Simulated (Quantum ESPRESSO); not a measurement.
# Angle-resolved view of monolayer H-MoTe2, part 2 of 5

Aim: the bands that angle-resolved photoemission would see on monolayer H-MoTe2, and the vacuum level. Spin–orbit coupling is left out of the bands unless a step names it.

Quantum ESPRESSO 7.5; DFT, PBEsol, plane waves, ultrasoft GBRV pseudopotentials, scalar-relativistic.

So far: The structure; Projected DOS and spectra.

### Step 3. Relaxation

System of this step: Te2Mo. The cell holds 3 atoms: 2 Te and 1 Mo. Its edges and angles: a = 3.518 Å, b = 3.518 Å, c = 18.605 Å, α = 90.0°, β = 90.0°, γ = 120.0°. It derives from Te2Mo. How the cell was made: sheets cut from a layered crystal; 1 sheet; biaxial strain (%): 0. Regions: L1, 1 atom (1 Te); L2, 1 atom (1 Mo); L3, 1 atom (1 Te). Vacuum lies along c.

Levels and vacuum steps follow bond lengths, so the atoms are relaxed first. A dispersion term is on.

Contents of relax.in:

```
&control
  calculation = 'relax'
  prefix = 'pes'
  outdir = './tmp'
  pseudo_dir = './pp'
  tprnfor = .true.
  nstep = 45
  forc_conv_thr = 0.00117
/
&system
  ibrav = 0
  nat = 3
  ntyp = 2
  ecutwfc = 40.0
  ecutrho = 200.0
  occupations = 'smearing'
  nbnd = 21
  smearing = 'fd'
  degauss = 0.00147
  vdw_corr = 'dft-d3'
  dftd3_version = 4
/
&electrons
  conv_thr = 1.8e-08
  mixing_beta = 0.3
  electron_maxstep = 120
  mixing_mode = 'local-TF'
/
&ions
/
ATOMIC_SPECIES
Te 127.6000 te_pbesol_v1.uspp.F.UPF
Mo 95.9500 mo_pbesol_v1.uspp.F.UPF
CELL_PARAMETERS angstrom
 3.518200000 0.000000000 0.000000000
 -1.759100000 3.046850576 0.000000000
 0.000000000 0.000000000 18.605188800
ATOMIC_POSITIONS crystal
Te 0.666666667 0.333333333 0.596886649
Mo 0.333333333 0.666666667 0.500000000
Te 0.666666667 0.333333333 0.403113351
K_POINTS automatic
6 6 1 0 0 0
```

On the command line:

```
$ OMP_NUM_THREADS=1 mpirun -n 4 pw.x -nk 4 -in relax.in > relax.out
```

The log of the run:

```text
[banner, memory and clock lines left out]
Program PWSCF v.7.5 starts

          URL

     Message from routine setup:
     using ibrav=0 with symmetry is DISCOURAGED, use correct ibrav instead

     G-vector sticks info

     bravais-lattice index     =            0
     lattice parameter (alat)  =       6.6484  a.u.
     unit-cell volume          =    1345.8677 (a.u.)^3
     number of atoms/cell      =            3
     number of atomic types    =            2
     number of electrons       =        26.00
     number of Kohn-Sham states=           21
     kinetic-energy cutoff     =      40.0000  Ry
     charge density cutoff     =     200.0000  Ry
     scf convergence threshold =      1.8E-08
     mixing beta               =       0.3000
     number of iterations used =            8  local-TF  mixing
     energy convergence thresh.=      1.0E-04
     force convergence thresh. =      1.2E-03
     Exchange-correlation= SLA  PW   PSX  PSC
                           (   1   4  10   8   0   0   0)
     nstep                     =           45

     celldm(1)=   6.648434  celldm(2)=   0.000000  celldm(3)=   0.000000
     celldm(4)=   0.000000  celldm(5)=   0.000000  celldm(6)=   0.000000

     crystal axes: (cart. coord. in units of alat)
               a(1) = (   1.000000   0.000000   0.000000 )
               a(2) = (  -0.500000   0.866025   0.000000 )
               a(3) = (   0.000000   0.000000   5.288269 )

     reciprocal axes: (cart. coord. in units 2 pi/alat)
               b(1) = (  1.000000  0.577350 -0.000000 )
               b(2) = (  0.000000  1.154701  0.000000 )
               b(3) = (  0.000000 -0.000000  0.189098 )

     PseudoPot. # 1 for Te read from file:
     ./pp/te_pbesol_v1.uspp.F.UPF
     Pseudo is Ultrasoft + core correction, Zval =  6.0
     Generated by new atomic code, or converted to UPF format
     Using radial grid of  891 points,  5 beta functions with:
                l(1) =   0
                l(2) =   0
                l(3) =   1
                l(4) =   1
                l(5) =   2
     Q(r) pseudized with  6 coefficients,  rinner =    1.800   1.800   1.800
                                                       1.800   1.800

     PseudoPot. # 2 for Mo read from file:
     ./pp/mo_pbesol_v1.uspp.F.UPF
     Pseudo is Ultrasoft + core correction, Zval = 14.0
     Generated by new atomic code, or converted to UPF format
     Using radial grid of  889 points,  6 beta functions with:
                l(1) =   0
                l(2) =   0
                l(3) =   1
                l(4) =   1
                l(5) =   2
                l(6) =   2
     Q(r) pseudized with  6 coefficients,  rinner =    1.000   1.000   1.000
                                                       1.000   1.000

     atomic species   valence    mass     pseudopotential
     Te                6.00   127.60000     Te( 1.00)
     Mo               14.00    95.95000     Mo( 1.00)

     12 Sym. Ops. (no inversion) found

   Cartesian axes

     site n.     atom                  positions (alat units)
         1        Te     tau(   1) = (   0.5000000   0.2886751   3.1564973  )
         2        Mo     tau(   2) = (  -0.0000000   0.5773503   2.6441346  )
         3        Te     tau(   3) = (   0.5000000   0.2886751   2.1317719  )

     DFT-D3 Dispersion Correction (3-body terms):
       Reference C6 values for interpolation:

         atom   Coordination number   C6
         Mo         0.000          1691.79
         Mo         1.942          1004.01
         Mo        11.056           674.22
         Te         0.000           851.07
         Te         0.981           850.20
         Te         1.964           837.16

       Values used:

         atom   Coordination number  R0_AB[au]  C6      C8
         Te         4.698            3.676    837.16  84978.05
         Mo         7.584            3.547    674.22  77634.20
         Te         4.698            3.676    837.16  84978.05

         Molecular C6 ( Ry / a.u.^6 ) =      7025.83

     number of k points=     7  Fermi-Dirac smearing, width (Ry)=  0.0015
                       cart. coord. in units 2pi/alat
        k(    1) = (   0.0000000   0.0000000   0.0000000), wk =   0.0555556
        k(    2) = (   0.0000000   0.1924501   0.0000000), wk =   0.3333333
        k(    3) = (   0.0000000   0.3849002   0.0000000), wk =   0.3333333
        k(    4) = (   0.0000000  -0.5773503   0.0000000), wk =   0.1666667
        k(    5) = (   0.1666667   0.2886751   0.0000000), wk =   0.3333333
        k(    6) = (   0.1666667   0.4811252   0.0000000), wk =   0.6666667
        k(    7) = (   0.3333333   0.5773503   0.0000000), wk =   0.1111111

     Dense  grid:    64137 G-vectors     FFT dimensions: (  30,  30, 160)

     Smooth grid:    46179 G-vectors     FFT dimensions: (  27,  27, 144)

     Initial potential from superposition of free atoms

     starting charge      25.9986, renormalised to      26.0000

     negative rho (up, down):  2.289E-03 0.000E+00
     Starting wfcs are   21 randomized atomic wfcs

     per-process dynamical memory:    51.5 Mb

     Self-consistent Calculation

     iteration #  1     ecut=    40.00 Ry     beta= 0.30
     Davidson diagonalization with overlap
     ethr =  1.00E-02,  avg # of iterations =  6.6

     negative rho (up, down):  1.107E-03 0.000E+00

     total energy              =    -192.35382153 Ry
     estimated scf accuracy    <       0.59679264 Ry

     iteration #  2     ecut=    40.00 Ry     beta= 0.30
     Davidson diagonalization with overlap
     ethr =  2.30E-03,  avg # of iterations =  1.0

     negative rho (up, down):  2.957E-04 0.000E+00

     total energy              =    -192.33023205 Ry
     estimated scf accuracy    <       0.22423218 Ry

     iteration #  3     ecut=    40.00 Ry     beta= 0.30
     Davidson diagonalization with overlap
     ethr =  8.62E-04,  avg # of iterations =  2.6

     negative rho (up, down):  7.387E-05 0.000E+00

     total energy              =    -192.33239752 Ry
     estimated scf accuracy    <       0.03796715 Ry

     iteration #  4     ecut=    40.00 Ry     beta= 0.30
     Davidson diagonalization with overlap
     ethr =  1.46E-04,  avg # of iterations =  4.9

     negative rho (up, down):  5.784E-05 0.000E+00

     total energy              =    -192.33197689 Ry
     estimated scf accuracy    <       0.00907591 Ry

     iteration #  5     ecut=    40.00 Ry     beta= 0.30
     Davidson diagonalization with overlap
     ethr =  3.49E-05,  avg # of iterations =  3.9

     negative rho (up, down):  3.488E-05 0.000E+00

     total energy              =    -192.33248621 Ry
[...]
k = 0.3333 0.5774 0.0000 (  5775 PWs)   bands (ev):

[...]
4.7816   5.6750   5.7118   7.9512   9.0485

     the Fermi energy is     1.1087 ev

!    total energy              =    -192.33287580 Ry
[...]
smearing contrib. (-TS)   =      -0.00000000 Ry
     internal energy E=F+TS    =    -192.33287580 Ry

     The total energy is F=E-TS. E is the sum of the following terms:
     one-electron contribution =    -777.31176289 Ry
     hartree contribution      =     390.29225763 Ry
     xc contribution           =     -48.02065676 Ry
     ewald contribution        =     242.78208562 Ry
     DFT-D3 Dispersion         =      -0.07479939 Ry

     convergence has been achieved in  10 iterations

[...]
Forces acting on atoms (cartesian axes, Ry/au):

     atom    1 type  1   force =     0.00000000    0.00000000   -0.00145848
     atom    2 type  2   force =     0.00000000    0.00000000    0.00000000
     atom    3 type  1   force =     0.00000000   -0.00000000    0.00145848

     Total force =     0.002063     Total SCF correction =     0.000003
     Energy error            =      1.7E-05 Ry
     Gradient error          =      1.5E-03 Ry/Bohr

     number of scf cycles    =   3
     number of bfgs steps    =   2

     energy             old  =    -192.3328590973 Ry
     energy             new  =    -192.3328757977 Ry

     CASE: energy            _new < energy            _old

     new trust radius        =       0.0049420080 bohr
     new conv_thr            =       0.0000000002 Ry

ATOMIC_POSITIONS (crystal)
Te               0.6666666670        0.3333333330        0.5965257101
Mo               0.3333333330        0.6666666670        0.5000000000
Te               0.6666666670        0.3333333330        0.4034742899

     XML data file
     NEW-OLD atomic charge density approx. for the potential

[...]
per-process dynamical memory:    76.4 Mb

     Self-consistent Calculation

[...]
Threshold (ethr) on eigenvalues was too large:
     Diagonalizing with lowered threshold

[...]
total energy              =    -192.33288291 Ry
[...]
iteration #  3     ecut=    40.00 Ry     beta= 0.30
     Davidson diagonalization with overlap
     ethr =  4.16E-09,  avg # of iterations =  1.9

[...]
total energy              =    -192.33288297 Ry
     estimated scf accuracy    <       0.00000015 Ry

     iteration #  4     ecut=    40.00 Ry     beta= 0.30
     Davidson diagonalization with overlap
     ethr =  5.84E-10,  avg # of iterations =  2.0

     negative rho (up, down):  2.268E-03 0.000E+00

     total energy              =    -192.33288298 Ry
     estimated scf accuracy    <       0.00000002 Ry

     iteration #  5     ecut=    40.00 Ry     beta= 0.30
     Davidson diagonalization with overlap
     ethr =  7.69E-11,  avg # of iterations =  2.0

     negative rho (up, down):  2.269E-03 0.000E+00

     total energy              =    -192.33288298 Ry
     estimated scf accuracy    <          7.5E-09 Ry

     iteration #  6     ecut=    40.00 Ry     beta= 0.30
     Davidson diagonalization with overlap
     ethr =  2.89E-11,  avg # of iterations =  1.0

     negative rho (up, down):  2.269E-03 0.000E+00

     total energy              =    -192.33288298 Ry
     estimated scf accuracy    <          3.2E-09 Ry

     iteration #  7     ecut=    40.00 Ry     beta= 0.30
     Davidson diagonalization with overlap
     ethr =  1.22E-11,  avg # of iterations =  1.4

     negative rho (up, down):  2.264E-03 0.000E+00

     total energy              =    -192.33288298 Ry
     estimated scf accuracy    <          2.0E-09 Ry

     iteration #  8     ecut=    40.00 Ry     beta= 0.30
     Davidson diagonalization with overlap
     ethr =  7.54E-12,  avg # of iterations =  2.0

     negative rho (up, down):  2.262E-03 0.000E+00

     total energy              =    -192.33288298 Ry
     estimated scf accuracy    <          6.6E-10 Ry

     iteration #  9     ecut=    40.00 Ry     beta= 0.30
     Davidson diagonalization with overlap
     ethr =  2.53E-12,  avg # of iterations =  1.1

     negative rho (up, down):  2.256E-03 0.000E+00

     total energy              =    -192.33288298 Ry
     estimated scf accuracy    <          3.4E-10 Ry

     iteration # 10     ecut=    40.00 Ry     beta= 0.30
     Davidson diagonalization with overlap
     ethr =  1.32E-12,  avg # of iterations =  1.0

     negative rho (up, down):  2.255E-03 0.000E+00

     End of self-consistent calculation

          k = 0.0000 0.0000 0.0000 (  5771 PWs)   bands (ev):

[...]
4.0480   4.5636   5.0463   5.5790   6.8725

          k = 0.0000 0.1925 0.0000 (  5771 PWs)   bands (ev):

[...]
4.0419   5.0354   5.5073   6.0543   7.6857

          k = 0.0000 0.3849 0.0000 (  5738 PWs)   bands (ev):

[...]
4.3066   6.0825   6.3843   6.5817   7.0600

          k = 0.0000-0.5774 0.0000 (  5770 PWs)   bands (ev):

   -60.0018 -34.1982 -34.1770 -34.0971 -10.1130  -9.8159  -4.9322  -4.0571
    -2.8022  -1.7297  -1.0608  -0.1719   0.3167   2.0863   2.3756   3.8969
     4.3527   4.5020   6.4574   7.1683   7.3469

          k = 0.1667 0.2887 0.0000 (  5739 PWs)   bands (ev):

   -60.0055 -34.1877 -34.1429 -34.0916 -11.0829 -10.4392  -3.6053  -2.7804
    -2.4684  -1.9452  -0.9349  -0.2287   0.0243   1.9181   2.4696   2.5849
     4.1354   5.8724   6.3800   6.8530   7.7766

          k = 0.1667 0.4811 0.0000 (  5748 PWs)   bands (ev):

   -60.0018 -34.1817 -34.1770 -34.1138 -10.1596  -9.8255  -4.3739  -3.7763
    -2.7005  -2.1692  -1.5578  -0.8936   0.3066   2.0930   2.4301   2.9532
     4.2695   5.4666   7.4015   7.4186   7.9413

          k = 0.3333 0.5774 0.0000 (  5775 PWs)   bands (ev):

   -60.0006 -34.1735 -34.1667 -34.1493  -9.7972  -9.5742  -4.0391  -3.8842
    -3.3209  -2.4313  -2.3665  -1.1498   0.6091   1.7384   2.4316   3.2061
     4.7873   5.6738   5.7178   7.9557   9.0514

     the Fermi energy is     1.1112 ev

!    total energy              =    -192.33288299 Ry
     estimated scf accuracy    <          3.1E-11 Ry
     smearing contrib. (-TS)   =      -0.00000000 Ry
     internal energy E=F+TS    =    -192.33288299 Ry

     The total energy is F=E-TS. E is the sum of the following terms:
     one-electron contribution =    -777.84857639 Ry
     hartree contribution      =     390.55885635 Ry
     xc contribution           =     -48.02443016 Ry
     ewald contribution        =     243.05610137 Ry
     DFT-D3 Dispersion         =      -0.07483415 Ry

     convergence has been achieved in  10 iterations

     negative rho (up, down):  2.255E-03 0.000E+00

     Forces acting on atoms (cartesian axes, Ry/au):

     atom    1 type  1   force =     0.00000000    0.00000000    0.00000549
     atom    2 type  2   force =    -0.00000000   -0.00000000    0.00000000
     atom    3 type  1   force =     0.00000000    0.00000000   -0.00000549

     Total force =     0.000008     Total SCF correction =     0.000003
     SCF correction compared to forces is large: reduce conv_thr to get better values
     Energy error            =      7.2E-06 Ry
     Gradient error          =      5.5E-06 Ry/Bohr

     bfgs converged in   4 scf cycles and   3 bfgs steps
     (criteria: energy <  1.0E-04 Ry, force <  1.2E-03 Ry/Bohr)

     End of BFGS Geometry Optimization

     Final energy             =    -192.3328829857 Ry

     File ./tmp/pes.bfgs deleted, as requested
Begin final coordinates

ATOMIC_POSITIONS (crystal)
Te               0.6666666670        0.3333333330        0.5965257101
Mo               0.3333333330        0.6666666670        0.5000000000
Te               0.6666666670        0.3333333330        0.4034742899
End final coordinates

     XML data file, charge density, pseudopotentials, collected wavefunctions

                                        0.00s GPU  (     284 calls)
```

Run time: 31 s. Hardware: 4 MPI ranks of Arm Neoverse V2, shared host.

Relaxation path:

```csv
step,energy less that of the first step (eV),largest force (eV/Å)
1,0.0000,0.0949
2,-0.0003,0.0683
3,-0.0005,0.0375
4,-0.0006,0.0001
```

Final coordinates:

```xyz
3
Lattice="3.5182 0.0000 0.0000 -1.7591 3.0468 0.0000 0.0000 0.0000 18.6052" Properties=species:S:1:pos:R:3
Te    1.7591    1.0156   11.0985
Mo    0.0000    2.0312    9.3026
Te    1.7591    1.0156    7.5067
```

A gap read on the k-mesh alone can miss the band edges.

Numbers from this step:

- free energy: -2616.8222 eV
- Fermi energy: 1.111 eV
- gap on the k-mesh: 1.129 eV

The relaxation ends 0.2 meV an atom lower, with a largest force of 1.4e-4 eV/Å.

(Continued in part 3 of 5.)

[Logs are printed without paths, hosts, clocks, repeated set-up lines and the standing remarks that a program may print on its own settings, such as how far it seeks lower states.]

[Hosts, paths, dates, database ids (printed as entryN), source tags and the programs' standing remarks are cut or masked in the printed files.]

[Maps of the electrostatic potential energy from the unnamed code leave out the sawtooth potential of an applied field or a dipole correction, so their vacuum need not be flat; work functions include it.]
